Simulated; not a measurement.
# GdAlGe: parallel and opposed starts, part 2 of 2

Wanted: the moments of GdAlGe and the energy of each order that was tried.

Plane-wave spin-polarised DFT; first run at LDA with U = 6 eV on Gd f; each input names its own settings.

So far, largest site moment (μB): step 2 (start 1: ferro ++) 7.09.

In doubt: couplings from runs with rigid moments are approximate, which bears on exchange couplings and what follows from them.

## (3) Order 2, typed as antiferro q=(0,0,1/2) +−+−

Level of this step: LDA with U = 6 eV on Gd f; plane-wave spin-polarised DFT, collinear, default PAW files, self-consistent single point.

Wavevectors q are in fractions of the reciprocal vectors of the first cell as typed.

Opposed moments come next; the k mesh has the same density, so that energies compare.

This order needs a doubled cell of 12 atoms.

The input, input.yaml:

```yaml
crystal:
  lattice:
    - [-2.097656, 2.097656, 7.348091]
    - [2.097656, -2.097656, 7.348091]
    - [4.195312, 4.195312, -14.696182]
  atoms:
    - { symbol: Gd, position: [0.331398, 0.331398, 0.0], spin: 7.0 }
    - { symbol: Gd, position: [0.331398, 0.331398, 0.5], spin: -7.0 }
    - { symbol: Gd, position: [0.081398, 0.581398, 0.25], spin: 7.0 }
    - { symbol: Gd, position: [0.081398, 0.581398, 0.75], spin: -7.0 }
    - { symbol: Al, position: [0.915308, 0.915308, 0.0] }
    - { symbol: Al, position: [0.915308, 0.915308, 0.5] }
    - { symbol: Al, position: [0.665308, 0.165308, 0.25] }
    - { symbol: Al, position: [0.665308, 0.165308, 0.75] }
    - { symbol: Ge, position: [0.750294, 0.750294, 0.0] }
    - { symbol: Ge, position: [0.750294, 0.750294, 0.5] }
    - { symbol: Ge, position: [0.500294, 0.000294, 0.25] }
    - { symbol: Ge, position: [0.500294, 0.000294, 0.75] }
magnetization:
  spin_polarized: true
kpoints:
  mp_grid: { grid: [12, 12, 6] }
hamiltonian:
  xc: lda
  hubbard:
    sites: [{ species: Gd, l: f, u_eff: 6.0 }]
    projectors: ortho-atomic
scf:
  occupations: { method: fermi_dirac, width: 0.15 }
  lower_state_search: "off"
checkpoint:
  write: ground.run
  compress: false
  write_wavefunctions: false
  write_every: 100000
```

Started as:

```
$ dft run input.yaml --threads 4 --pin off --max-ram 8192MiB --backend cpu --events-out ev --progress --plain --runs-dir out
```

Numbers of over 12 decimals in the logs are rounded to 6 here.

Log:

```text
basis.fft_grid_basis auto: the FFT boxes are laid along the combinations [[1, 1, 1], [0, 1, 0], [-1, 1, 0]] of the cell's own vectors, 5.933, 7.924 and 5.933 Å long. The dense box has 40×54×40 points. Along the cell's own vectors, as sized, it would have 54×54×108, 3.65 times as many. basis.fft_grid_basis: typed keeps the cell's own vectors: state it where this run's energies or levels are differenced outside the engine with another run's, or held beside a run that keeps those vectors.
band count auto-derived: 103, from the close of a first SCF at 101 (N_el = 140.0; filled up to band 70; 101 by the electrons, moments and atoms)
Engine: dft, x86_64-unknown-linux-gnu
Pseudopotentials: kind: paw
Pseudopotential: Gd, paw, valence charge 18, recommended cutoff 420 eV (normal), Gd.paw
Pseudopotential: Al, paw, valence charge 3, recommended cutoff 420 eV (normal), Al.paw
Pseudopotential: Ge, paw, valence charge 14, recommended cutoff 420 eV (normal), Ge.paw
Functional definition: SPW92
  exchange = slater_x
  correlation = pw_c
Crystal: 12 atoms, lattice volume = 258.662 Å³
Basis set: ecut = 420 eV, 5079 PW (Γ), FFT grids on a1+a2+a3, a2, −a1+a2
Bands: 101, of which v1, the nominal top of the filled ones, is band 70 counted from 1 (69 counted from 0)
Symmetry: 2 space group operations
Space group: Pc (ITA 7), of the structure as read, at distance tolerance 6.4e-5 Å
Magnetic group: BNS 7.30 (UNI 37), of the structure as read, at distance tolerance 6.4e-5 Å
k-points: 260 of 864 (time reversal used)
Non-local potential: Gd, projectors of the file, l = 0: 3, l = 1: 2, l = 2: 2, l = 3: 3
Non-local potential: Al, projectors of the file, l = 0: 2, l = 1: 2, l = 2: 1
Non-local potential: Ge, projectors of the file, l = 0: 2, l = 1: 2, l = 2: 3, l = 3: 1
PAW form: soft (Blöchl's): semilocal exchange-correlation on the pseudo side does not see the compensation charge
PAW frozen core: Gd, regenerated for the run's functional, and the local potential with it (the file was generated under x = pbe(κ = 0.804, μ = 0.219515), c = pbe(β = 0.066725))
PAW frozen core: Al, regenerated for the run's functional, and the local potential with it (the file was generated under x = pbe(κ = 0.804, μ = 0.219515), c = pbe(β = 0.066725))
PAW frozen core: Ge, regenerated for the run's functional, and the local potential with it (the file was generated under x = pbe(κ = 0.804, μ = 0.219515), c = pbe(β = 0.066725))
PAW one-centre angular grid: Gd, 590 points (default); XC on 64 Gauss nodes
PAW one-centre angular grid: Al, 110 points (default); XC on 64 Gauss nodes
PAW one-centre angular grid: Ge, 590 points (default); XC on 64 Gauss nodes
Initial density: superposition of atomic densities (chi_scale 0.1, normalization cell, long waves kept (reshape's long-wave potential 0.00 eV rms))
Starting moments: Σ|m| = 28 μB on 4 of 12 sites
Starting magnetic order: antiferromagnet; a translation exchanges its spin sublattices: spin-degenerate at every k-point
Initial wavefunctions: pseudopotential atomic-orbital guess
Functional: x = slater, c = lda
SCF iter   1: F=—  HF=-55419.839790 eV  |F-HF|=—  |Δ(HF+E_count)|=         —  Δρ=1.95e-1 (↑1.95e-1 ↓1.95e-1)  dr2=5.15e0  dr2_m=8.85e1  M=0.000 μB ∫|m|=30.601 μB  β_m=1.00  ethr=3.10e-3  ⟨swp⟩=8.1  Hψ=98771  notcnv=0
preconditioner: auto → Kerker (q_TF=auto, 2.463 Å⁻¹)  [metal: Δε(μ)=0.003 eV  Ē_g=15.216 eV  σ=0.150 eV  W_gap=0.00  n_scr=66 (ndim 8)  ℏωp=26.5 eV  f_vac=0.000  D(μ)=2.82/eV (n_scr^D=12)]
spin=Collinear: Kerker preconditioning applied to the charge; magnetization (m = ρ↑ − ρ↓) channel mixes plain (no charge-response kernel on spin).
SCF iter   2: F=—  HF=-55403.299457 eV  |F-HF|=—  |Δ(HF+E_count)|=    1.65e1  Δρ=2.03e-2 (↑2.03e-2 ↓2.03e-2)  dr2=2.33e0  dr2_m=3.58e-1  M=0.000 μB ∫|m|=29.873 μB  β_m=0.30  ethr=3.10e-3  ⟨swp⟩=3.1  Hψ=57396  notcnv=0
SCF iter   3: F=—  HF=-55418.234884 eV  |F-HF|=—  |Δ(HF+E_count)|=    1.49e1  Δρ=1.17e-2 (↑1.17e-2 ↓1.17e-2)  dr2=1.32e-1  dr2_m=2.87e-1  M=0.000 μB ∫|m|=29.658 μB  β_m=0.30  ethr=1.67e-3  ⟨swp⟩=2.7  Hψ=53004  notcnv=0
SCF iter   4: F=—  HF=-55423.823086 eV  |F-HF|=—  |Δ(HF+E_count)|=    5.59e0  Δρ=7.88e-3 (↑7.88e-3 ↓7.88e-3)  dr2=2.98e-2  dr2_m=1.41e-1  M=0.000 μB ∫|m|=29.537 μB  β_m=0.30  ethr=9.45e-5  ⟨swp⟩=3.0  Hψ=58343  notcnv=0  defer=1
SCF iter   5: F=—  HF=-55426.488922 eV  |F-HF|=—  |Δ(HF+E_count)|=    2.67e0  Δρ=5.39e-3 (↑5.39e-3 ↓5.39e-3)  dr2=1.66e-2  dr2_m=6.51e-2  M=0.000 μB ∫|m|=29.461 μB  β_m=0.30  ethr=2.13e-5  ⟨swp⟩=2.0  Hψ=52051  notcnv=0
SCF iter   6: F=—  HF=-55427.776780 eV  |F-HF|=—  |Δ(HF+E_count)|=    1.29e0  Δρ=3.42e-3 (↑3.42e-3 ↓3.42e-3)  dr2=6.53e-4  dr2_m=2.76e-2  M=0.000 μB ∫|m|=29.415 μB  β_m=0.30  ethr=1.18e-5  ⟨swp⟩=2.0  Hψ=51866  notcnv=0
SCF iter   7: F=—  HF=-55428.415423 eV  |F-HF|=—  |Δ(HF+E_count)|=   6.39e-1  Δρ=2.39e-3 (↑2.39e-3 ↓2.39e-3)  dr2=8.67e-4  dr2_m=1.33e-2  M=0.000 μB ∫|m|=29.377 μB  β_m=0.30  ethr=4.66e-7  ⟨swp⟩=3.0  Hψ=53317  notcnv=0
SCF iter   8: F=—  HF=-55428.735124 eV  |F-HF|=—  |Δ(HF+E_count)|=   3.20e-1  Δρ=1.57e-3 (↑1.57e-3 ↓1.57e-3)  dr2=5.33e-5  dr2_m=5.82e-3  M=0.000 μB ∫|m|=29.346 μB  β_m=0.30  ethr=4.66e-7  ⟨swp⟩=2.0  Hψ=50798  notcnv=0
SCF iter   9: F=—  HF=-55428.894432 eV  |F-HF|=—  |Δ(HF+E_count)|=   1.59e-1  Δρ=1.08e-3 (↑1.08e-3 ↓1.08e-3)  dr2=3.17e-5  dr2_m=2.75e-3  M=0.000 μB ∫|m|=29.323 μB  β_m=0.30  ethr=3.81e-8  ⟨swp⟩=3.0  Hψ=62282  notcnv=0
SCF iter  10: F=—  HF=-55428.973705 eV  |F-HF|=—  |Δ(HF+E_count)|=   7.93e-2  Δρ=7.51e-4 (↑7.51e-4 ↓7.51e-4)  dr2=7.54e-5  dr2_m=1.31e-3  M=0.000 μB ∫|m|=29.305 μB  β_m=0.30  ethr=2.26e-8  ⟨swp⟩=3.1  Hψ=62251  notcnv=0
Mixer restart at iter 10: flushing history
spin-set hold released at iteration 10 (site moments contracting): the magnetisation degrees of freedom join the quasi-Newton model from the next iteration; the mixer history was flushed
SCF iter  11: F=—  HF=-55429.013358 eV  |F-HF|=—  |Δ(HF+E_count)|=   3.97e-2  Δρ=5.47e-4 (↑5.47e-4 ↓5.47e-4)  dr2=2.13e-5  dr2_m=7.04e-4  M=0.000 μB ∫|m|=29.293 μB  β_m=0.65  ethr=2.26e-8  ⟨swp⟩=3.6  Hψ=58404  notcnv=0
SCF iter  12: F=—  HF=-55429.053089 eV  |F-HF|=—  |Δ(HF+E_count)|=   3.97e-2  Δρ=1.73e-4 (↑1.73e-4 ↓1.73e-4)  dr2=9.02e-5  dr2_m=5.22e-5  M=0.000 μB ∫|m|=29.257 μB  β_m=0.62  ethr=1.52e-8  ⟨swp⟩=3.3  Hψ=70745  notcnv=0
```

Run time: 5 min. Hardware: 4 threads of Intel Xeon 6975P-C (Granite Rapids), shared host; peak memory 7.4 GiB.

Residual by cycle:

cycle, log10 residual and a bar from the least value:
```
        1        0.7 ##############################
        2        0.4 ############################
        3       -0.9 #####################
        4       -1.5 ##################
        5       -1.8 ################
        6       -3.2 ########
        7       -3.1 #########
        8       -4.3 ##
        9       -4.5 #
       10       -4.1 ###
       11       -4.7 
       12       -4.0 ###
```

The run was cut off at its time limit.

After 12 cycles the residual stands at 9.0e-5.

## (4) Run 3 (antiferro +−)

A self-consistent run from these starting moments shows which magnetic state they lead to.

input.yaml, the sections that differ from step 3:

```yaml
crystal:
  lattice:
    - [-2.097656, 2.097656, 7.348091]
    - [2.097656, -2.097656, 7.348091]
    - [2.097656, 2.097656, -7.348091]
  atoms:
    - { symbol: Gd, position: [0.331398, 0.331398, 0.0], spin: 7.0 }
    - { symbol: Gd, position: [0.081398, 0.581398, 0.5], spin: -7.0 }
    - { symbol: Al, position: [0.915308, 0.915308, 0.0] }
    - { symbol: Al, position: [0.665308, 0.165308, 0.5] }
    - { symbol: Ge, position: [0.750294, 0.750294, 0.0] }
    - { symbol: Ge, position: [0.500294, 0.000294, 0.5] }
kpoints:
  mp_grid: { grid: [12, 12, 12] }
# magnetization, hamiltonian, scf, checkpoint: as in step 3
```

Log:

```text
[...]
Crystal: 6 atoms, lattice volume = 129.331 Å³
Basis set: ecut = 420 eV, 2533 PW (Γ), FFT grids on a1+a3, a2+a3, a3
Bands: 51, of which v1, the nominal top of the filled ones, is band 35 counted from 1 (34 counted from 0)
Symmetry: 4 space group operations
[...]
k-points: 280 of 1728 (time reversal used)
[...]
k-point 1 ↑: bands = [... 31 lower, 9.5595, 9.7279, 10.4990, 11.0341, 11.8372, 12.1583, 12.6778, 12.7826, ... 13 higher]
  k-point 2 ↑: bands = [... 31 lower, 9.4591, 9.4794, 11.2144, 11.3123, 11.6655, 11.9381, 12.2560, 13.0827, ... 13 higher]
  k-point 279 ↓: bands = [... 31 lower, 9.8147, 9.8458, 9.8604, 10.0846, 13.1165, 13.1484, 13.1789, 13.2234, ... 13 higher]
Occupation matrices written to <dir>
[key lines of the parts left out:]
SCF converged after 18 iterations (16 of them on 51 bands)
Magnetization: -0.0000 μB (35.0000 up, 35.0000 down)
Free energy (F): -27714.528937 eV
Fermi energy:    11.470375 eV
```

Run time: 3 min. Hardware: 4 threads; peak memory 3.2 GiB.

Site moment by atom:

| atom | site moment (μB) |
| --- | --- |
| Gd1 | 7.14 |
| Gd2 | -7.14 |
| Al3 | 0.00 |
| Al4 | 0.00 |
| Ge5 | -0.01 |
| Ge6 | 0.01 |

The run ends antiferromagnetic, with moments up to 7.14 μB, 4.99 meV an atom below the first run in free energy.

## (5) Start 4: antiferro q=(0,1/2,0) +−−+

This order needs a doubled cell of 12 atoms.

input.yaml, the sections that differ from step 4:

```yaml
crystal:
  lattice:
    - [-2.097656, 2.097656, 7.348091]
    - [4.195312, -4.195312, 14.696182]
    - [2.097656, 2.097656, -7.348091]
  atoms:
    - { symbol: Gd, position: [0.331398, 0.165699, 0.0], spin: 7.0 }
    - { symbol: Gd, position: [0.331398, 0.665699, 0.0], spin: -7.0 }
    - { symbol: Gd, position: [0.081398, 0.290699, 0.5], spin: -7.0 }
    - { symbol: Gd, position: [0.081398, 0.790699, 0.5], spin: 7.0 }
    - { symbol: Al, position: [0.915308, 0.457654, 0.0] }
    - { symbol: Al, position: [0.915308, 0.957654, 0.0] }
    - { symbol: Al, position: [0.665308, 0.082654, 0.5] }
    - { symbol: Al, position: [0.665308, 0.582654, 0.5] }
    - { symbol: Ge, position: [0.750294, 0.375147, 0.0] }
    - { symbol: Ge, position: [0.750294, 0.875147, 0.0] }
    - { symbol: Ge, position: [0.500294, 0.000147, 0.5] }
    - { symbol: Ge, position: [0.500294, 0.500147, 0.5] }
kpoints:
  mp_grid: { grid: [12, 6, 12] }
# magnetization, hamiltonian, scf, checkpoint: as in step 4
```

Log:

```text
[...]
spin=Collinear: Kerker preconditioning applied to the charge; magnetization (m = ρ↑ − ρ↓) channel mixes plain (no charge-response kernel on spin).
SCF iter   2: F=—  HF=-55429.049080 eV  |F-HF|=—  |Δ(HF+E_count)|=   4.88e-5  Δρ=7.74e-7 (↑7.74e-7 ↓7.74e-7)  dr2=3.36e-9  dr2_m=7.78e-10  M=0.000 μB ∫|m|=29.229 μB  β_m=0.41  ethr=7.82e-12  ⟨swp⟩=11.2  Hψ=120043  notcnv=0
[key lines of the parts left out:]
SCF converged after 16 iterations
Magnetization: 0.0000 μB (70.0000 up, 70.0000 down)
Free energy (F): -55429.049080 eV
Fermi energy:    11.467197 eV
```

It took 5 min on 4 threads; peak memory 7.2 GiB.

The run was cut off at the time limit after its SCF loop had closed; no result of it is taken.

## (6) Start 5: antiferro q=(1/2,1/2,1/2) +−+−

The density is converged from the given moments; the state reached depends on that start.

The cell is doubled to 12 atoms to hold this order.

input.yaml, the sections that differ from step 5:

```yaml
crystal:
  lattice:
    - [-4.195312, 4.195312, 14.696182]
    - [0.0, 0.0, 14.696182]
    - [0.0, 4.195312, 0.0]
  atoms:
    - { symbol: Gd, position: [0.0, 0.331398, 0.0], spin: 7.0 }
    - { symbol: Gd, position: [0.5, 0.331398, 0.0], spin: -7.0 }
    - { symbol: Gd, position: [0.5, 0.581398, 0.5], spin: 7.0 }
    - { symbol: Gd, position: [0.0, 0.581398, 0.5], spin: -7.0 }
    - { symbol: Al, position: [0.0, 0.915308, 0.0] }
    - { symbol: Al, position: [0.5, 0.915308, 0.0] }
    - { symbol: Al, position: [0.0, 0.165308, 0.5] }
    - { symbol: Al, position: [0.5, 0.165308, 0.5] }
    - { symbol: Ge, position: [0.0, 0.750294, 0.0] }
    - { symbol: Ge, position: [0.5, 0.750294, 0.0] }
    - { symbol: Ge, position: [0.0, 0.000294, 0.5] }
    - { symbol: Ge, position: [0.5, 0.000294, 0.5] }
kpoints:
  mp_grid: { grid: [6, 12, 12] }
# magnetization, hamiltonian, scf, checkpoint: as in step 5
```

Log:

```text
[...]
Crystal: 12 atoms, lattice volume = 258.662 Å³
Basis set: ecut = 420 eV, 4997 PW (Γ), FFT grids on a1−a2−a3, a2, a3
Bands: 101, of which v1, the nominal top of the filled ones, is band 70 counted from 1 (69 counted from 0)
Symmetry: 4 space group operations
[...]
k-points: 172 of 864 (time reversal used)
[...]
k-point 1 ↑: bands = [... 66 lower, 10.4219, 10.5137, 10.6407, 11.0565, 11.8402, 12.1682, 12.4352, 12.4672, ... 29 higher]
  k-point 2 ↑: bands = [... 66 lower, 10.5640, 10.5797, 11.2402, 11.3270, 11.7257, 11.8639, 12.2429, 12.6243, ... 29 higher]
  k-point 171 ↓: bands = [... 66 lower, 9.5714, 9.6452, 9.6987, 9.7866, 12.4398, 12.5090, 12.5138, 12.5963, ... 29 higher]
Occupation matrices written to <dir>
[key lines of the parts left out:]
SCF converged after 18 iterations (16 of them on 101 bands)
Magnetization: 0.0000 μB (70.0000 up, 70.0000 down)
Free energy (F): -55429.030449 eV
Fermi energy:    11.471034 eV
```

Elapsed: 4.2 min, on 4 threads; peak memory 6.1 GiB.

The run ends antiferromagnetic, with moments up to 7.11 μB, 2.71 meV an atom below the first run in free energy.

## (7) The states side by side

Lowest of the starts tried; no proof of the ground state. Ranking, by row:

| typed order | final state | order kept | energy over the lowest (meV an atom) | energy (meV a magnetic atom) | largest moment (μB) | net moment (μB a cell) | atoms |
| --- | --- | --- | --- | --- | --- | --- | --- |
| antiferro +- | antiferromagnetic | yes | 0 | 0 | 7.138 | 0 | 6 |
| antiferro q=(1/2,1/2,1/2) +-+- | antiferromagnetic | yes | 2.285 | 6.856 | 7.115 | 0 | 12 |
| ferro ++ | ferromagnetic | yes | 4.995 | 14.98 | 7.086 | 14.2 | 6 |

## (8) Against a Heisenberg model

Couplings from a run on the lowest state (rigid moments), the nearest shells, then any above a tenth of the largest J:

| pair | distance (Å) | mean J (meV) | range within the shell (meV) |
| --- | --- | --- | --- |
| Gd–Gd | 4.20 | -0.665 | 0.32 |
| Gd–Gd | 4.23 | -0.871 | 0 |
| Gd–Gd | 5.93 | -0.299 | 0 |
| Gd–Gd | 5.96 | -0.255 | 0 |
| Gd–Gd | 7.29 | 0.0649 | 0 |
| Gd–Gd | 7.92 | 0.0176 | 0 |
| Gd–Gd | 8.39 | -0.0353 | 0.013 |
| Gd–Gd | 8.41 | -0.258 | 0 |

With E = −Σ J e·e over ordered pairs, summed pair by pair out to 11.88 Å, the orders cost (meV a magnetic atom):

| typed order | self-consistent | from the couplings |
| --- | --- | --- |
| antiferro +- | 0.0 | 0.0 |
| antiferro q=(1/2,1/2,1/2) +-+- | 6.9 | 6.5 |
| ferro ++ | 15.0 | 14.9 |

## (9) What came out

- lowest state found: antiferromagnetic (typed antiferro +−)
- largest site moment in that state: 7.14 μB
- net moment a cell in that state: 0 μB
- next state: antiferromagnetic, 6.86 meV a magnetic atom higher

In words: Of the runs that finished, the antiferromagnetic state from the start «antiferro +−» lies lowest, with moments up to 7.14 μB, 6.9 meV a magnetic atom below the next, another antiferromagnetic state. The moments on Gd change by no more than 1 % between the orders, so they keep their size. A coupling run on the lowest state with moments reads a negative rotation (-1.6 meV a cell at q = (0.00, 0.00, 0.36) of its cell, a point of a coarse mesh), so another order, collinear or not, may lie lower; for orders in the ranking the self-consistent energies outweigh this reading. The couplings rank the orders as the self-consistent runs do; the largest miss is 0.316 meV, on an order at 6.86 meV. Not in the ranking, since the run did not finish: «antiferro q=(0,0,1/2) +−+−» and «antiferro q=(0,1/2,0) +−−+».

Caveats: Only free energies at a smearing of 0.15 eV are compared; with states at the Fermi level the differences shift at zero width. Only 3 distinct collinear end states were compared; further patterns, canted and longer-period orders are not in the ranking. The cell is a computed entry of a database, at its computed volume; whether it is the phase that this substance takes at low temperature was not checked, so the results belong to this structure alone. The program's own search for lower states was off in the run that this rests on. The 4f shell is half filled, so it carries no orbital moment to first order.

[Logs and program files are shortened in this print: banners, set-up blocks, solver, clock and traceback lines can be left out without a mark of their own.]

[Logs are printed without paths, hosts, clocks, repeated set-up lines and the standing remarks that a program may print on its own settings, such as how far it seeks lower states.]

[Hosts, paths, dates, database ids (printed as entryN), source tags and the programs' standing remarks are cut or masked in the printed files.]

[Where a cell is said to come from a database of computed structures, the database is the Materials Project.]
